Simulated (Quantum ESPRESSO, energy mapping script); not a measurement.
# Spin model of VAu4 from collinear orders

Wanted: the magnetic order of VAu4, its couplings and an estimate of its ordering temperature, by PBE, QE, GBRV.

Main program and level: Quantum ESPRESSO 7.5; PBE; plane waves, collinear spin, no spin–orbit coupling.

Report form: the programs' logs are mostly left out.

### 1. The starting structure

It takes space group I4/m (No. 87, tetragonal). Conventional cell: a = 6.491 Å, b = 6.491 Å, c = 4.030 Å, α = 90.00°, β = 90.00°, γ = 90.00°. Nearest to V lie 12 Au at 2.86 to 2.90 Å. Nearest to Au lie 9 Au at 2.83 to 2.98 Å and 3 V at 2.86 to 2.90 Å. Farther neighbours are not listed.

The cell comes from a database of computed structures, and need not be the one that the compound takes in experiment.

No correction acts on the open shell here, which makes this the cheap baseline. These runs use Quantum ESPRESSO.

### 2. A first run with parallel moments

One run in the crystal's own cell, under PBE, Quantum ESPRESSO with GBRV potentials, shows which elements keep a moment. Transition or f elements with 0.3 μB or more enter the spin model; moments induced on other atoms do not.

pw.in

```
&control
  calculation = 'scf'
  prefix = 'pw'
  outdir = './tmp/'
  pseudo_dir = './pseudo/'
  verbosity = 'low'
/
&system
  ibrav = 0
  nat = 5
  ntyp = 2
  ecutwfc = 45
  ecutrho = 360
  nbnd = 39
  occupations = 'smearing'
  smearing = 'fd'
  degauss = 0.00734986
  nspin = 2
  starting_magnetization(1) = 0.1154
/
&electrons
  conv_thr = 1.2e-08
  electron_maxstep = 120
  mixing_beta = 0.3
  mixing_mode = 'plain'
/
ATOMIC_SPECIES
  V 50.9415 V.upf
  Au 196.9666 Au.upf
CELL_PARAMETERS angstrom
  -3.24552518 3.24552518 2.01502802
  3.24552518 -3.24552518 2.01502802
  3.24552518 3.24552518 -2.01502802
ATOMIC_POSITIONS crystal
  V 0.00000000 0.00000000 0.00000000
  Au 0.60341642 0.20474355 0.80815997
  Au 0.39658358 0.79525645 0.19184003
  Au 0.20474355 0.39658358 0.60132713
  Au 0.79525645 0.60341642 0.39867287
K_POINTS automatic
  11 11 11 0 0 0
```

Launch:

```bash
> OMP_NUM_THREADS=1 mpirun -n 4 pw.x -nk 4 -in pw.in > pw.out
```

It took 6.8 min on 4 MPI ranks of Arm Neoverse V2, shared host; peak memory 1.1 GiB.

The run was stopped unfinished when the time set aside for it ran out, so what it printed is not taken as a result.

### 3. Parallel start in cell A (10 atoms)

The parallel order is the zero of energy for this cell and mesh.

The potential files are GBRV's for PBE; pw.x takes the functional from them.

pw.in

```
&control
  calculation = 'scf'
  prefix = 'pw'
  outdir = './tmp/'
  pseudo_dir = './pseudo/'
  verbosity = 'low'
/
&system
  ibrav = 0
  nat = 10
  ntyp = 2
  ecutwfc = 45
  ecutrho = 360
  nbnd = 74
  occupations = 'smearing'
  smearing = 'fd'
  degauss = 0.00734986
  nspin = 2
  starting_magnetization(1) = 0.1154
/
&electrons
  conv_thr = 2.5e-08
  electron_maxstep = 120
  mixing_beta = 0.3
  mixing_mode = 'plain'
/
ATOMIC_SPECIES
  V 50.9415 V.upf
  Au 196.9666 Au.upf
CELL_PARAMETERS angstrom
  3.24552518 -3.24552518 -2.01502802
  3.24552518 3.24552518 2.01502802
  -3.24552518 -3.24552518 6.04508406
ATOMIC_POSITIONS crystal
  V 0.00000000 0.00000000 0.00000000
  V 0.00000000 0.50000000 0.50000000
  Au 0.60132713 0.50645176 0.69829179
  Au 0.60132713 0.00645176 0.19829179
  Au 0.39867287 0.49354824 0.30170821
  Au 0.39867287 0.99354824 0.80170821
  Au 0.19184003 0.49895535 0.89762822
  Au 0.19184003 0.99895535 0.39762823
  Au 0.80815997 0.50104465 0.10237177
  Au 0.80815997 0.00104465 0.60237178
K_POINTS automatic
  8 8 6 0 0 0
```

The job ended after 16 min (4 MPI ranks; peak memory 5.7 GiB).

The run was stopped unfinished when the time set aside for it ran out, so what it printed is not taken as a result.

### 4. Order 2: parallel, cell B of 10 atoms

The parallel order again, as the reference for this cell.

pw.in

```
&control
  calculation = 'scf'
  prefix = 'pw'
  outdir = './tmp/'
  pseudo_dir = './pseudo/'
  verbosity = 'low'
/
&system
  ibrav = 0
  nat = 10
  ntyp = 2
  ecutwfc = 45
  ecutrho = 360
  nbnd = 74
  occupations = 'smearing'
  smearing = 'fd'
  degauss = 0.00734986
  nspin = 2
  starting_magnetization(1) = 0.1154
/
&electrons
  conv_thr = 2.5e-08
  electron_maxstep = 120
  mixing_beta = 0.3
  mixing_mode = 'plain'
/
ATOMIC_SPECIES
  V 50.9415 V.upf
  Au 196.9666 Au.upf
CELL_PARAMETERS angstrom
  0.00000000 0.00000000 4.03005604
  3.24552518 -3.24552518 -2.01502802
  6.49105035 6.49105035 0.00000000
ATOMIC_POSITIONS crystal
  V 0.00000000 0.00000000 0.00000000
  V 0.50000000 0.00000000 0.50000000
  Au 0.80066357 0.60132713 0.40407998
  Au 0.30066357 0.60132713 0.90407998
  Au 0.69933643 0.39867287 0.09592001
  Au 0.19933644 0.39867287 0.59592002
  Au 0.09592001 0.19184003 0.30066357
  Au 0.59592002 0.19184003 0.80066357
  Au 0.40407998 0.80815997 0.19933644
  Au 0.90407998 0.80815997 0.69933643
K_POINTS automatic
  10 10 4 0 0 0
```

Run time: 16 min. Hardware: 4 MPI ranks; peak memory 2.8 GiB.

The run was stopped unfinished when the time set aside for it ran out, so what it printed is not taken as a result.

### 5. Run 3 (parallel; cell C, 10 atoms)

pw.in

```
&control
  calculation = 'scf'
  prefix = 'pw'
  outdir = './tmp/'
  pseudo_dir = './pseudo/'
  verbosity = 'low'
/
&system
  ibrav = 0
  nat = 10
  ntyp = 2
  ecutwfc = 45
  ecutrho = 360
  nbnd = 74
  occupations = 'smearing'
  smearing = 'fd'
  degauss = 0.00734986
  nspin = 2
  starting_magnetization(1) = 0.1154
/
&electrons
  conv_thr = 2.5e-08
  electron_maxstep = 120
  mixing_beta = 0.3
  mixing_mode = 'plain'
/
ATOMIC_SPECIES
  V 50.9415 V.upf
  Au 196.9666 Au.upf
CELL_PARAMETERS angstrom
  0.00000000 0.00000000 -4.03005604
  0.00000000 -6.49105035 0.00000000
  -6.49105035 0.00000000 0.00000000
ATOMIC_POSITIONS crystal
  V 0.50000000 0.50000000 0.50000000
  V 0.00000000 0.00000000 0.00000000
  Au 0.50000000 0.89658358 0.29525645
  Au 0.00000000 0.39658358 0.79525645
  Au 0.00000000 0.60341642 0.20474355
  Au 0.50000000 0.10341642 0.70474355
  Au 0.50000000 0.29525645 0.10341642
  Au 0.00000000 0.79525645 0.60341642
  Au 0.00000000 0.20474355 0.39658358
  Au 0.50000000 0.70474355 0.89658358
K_POINTS automatic
  9 6 6 0 0 0
```

Wall time 12 min (4 MPI ranks); peak memory 2 GiB; 47 min of CPU time.

The run ends ferromagnetic.

### 6. Compensated +− start in cell C (10 atoms)

Reversing part of the moments probes the couplings between the two sets.

Changes to pw.in since step 5:

```diff
@@ -10,6 +10,6 @@
   nat = 10
-  ntyp = 2
+  ntyp = 3
   ecutwfc = 45
   ecutrho = 360
-  nbnd = 74
+  nbnd = 72
   occupations = 'smearing'
@@ -19,2 +19,3 @@
   starting_magnetization(1) = 0.1154
+  starting_magnetization(2) = -0.1154
 /
@@ -27,3 +28,4 @@
 ATOMIC_SPECIES
-  V 50.9415 V.upf
+  V1 50.9415 V.upf
+  V2 50.9415 V.upf
   Au 196.9666 Au.upf
@@ -34,4 +36,4 @@
 ATOMIC_POSITIONS crystal
-  V 0.50000000 0.50000000 0.50000000
-  V 0.00000000 0.00000000 0.00000000
+  V1 0.50000000 0.50000000 0.50000000
+  V2 0.00000000 0.00000000 0.00000000
   Au 0.50000000 0.89658358 0.29525645
```

Run time: 3.9 min. Hardware: 4 MPI ranks; peak memory 2 GiB.

The run was stopped unfinished when the time set aside for it ran out, so what it printed is not taken as a result.

### 7. From energies to couplings

Each energy difference is a sum of couplings weighted by the pairs that the order reverses. A few near shells are fitted to the differences by least squares. Energies are those extrapolated to zero occupation width, not the free energies F.

The orders that converged (zero: parallel moments in the same cell):

```
             order  atoms  energy (meV a magnetic atom)  moments (μB)  moments kept as typed
parallel in cell C     10                          0.00          1.91                    yes
```

No pair of orders in one cell converged with its signs kept, so no coupling can be fitted.

### 8. Results

- couplings: not obtained

In words: Too few runs finished in the time allowed to form a difference.

[Logs and program files are shortened in this print: banners, set-up blocks, solver, clock and traceback lines can be left out without a mark of their own.]

[Logs are printed without paths, hosts, clocks, repeated set-up lines and the standing remarks that a program may print on its own settings, such as how far it seeks lower states.]

[Hosts, paths, dates, database ids (printed as entryN), source tags and the programs' standing remarks are cut or masked in the printed files.]

[Where a cell is said to come from a database of computed structures, the database is the Materials Project.]
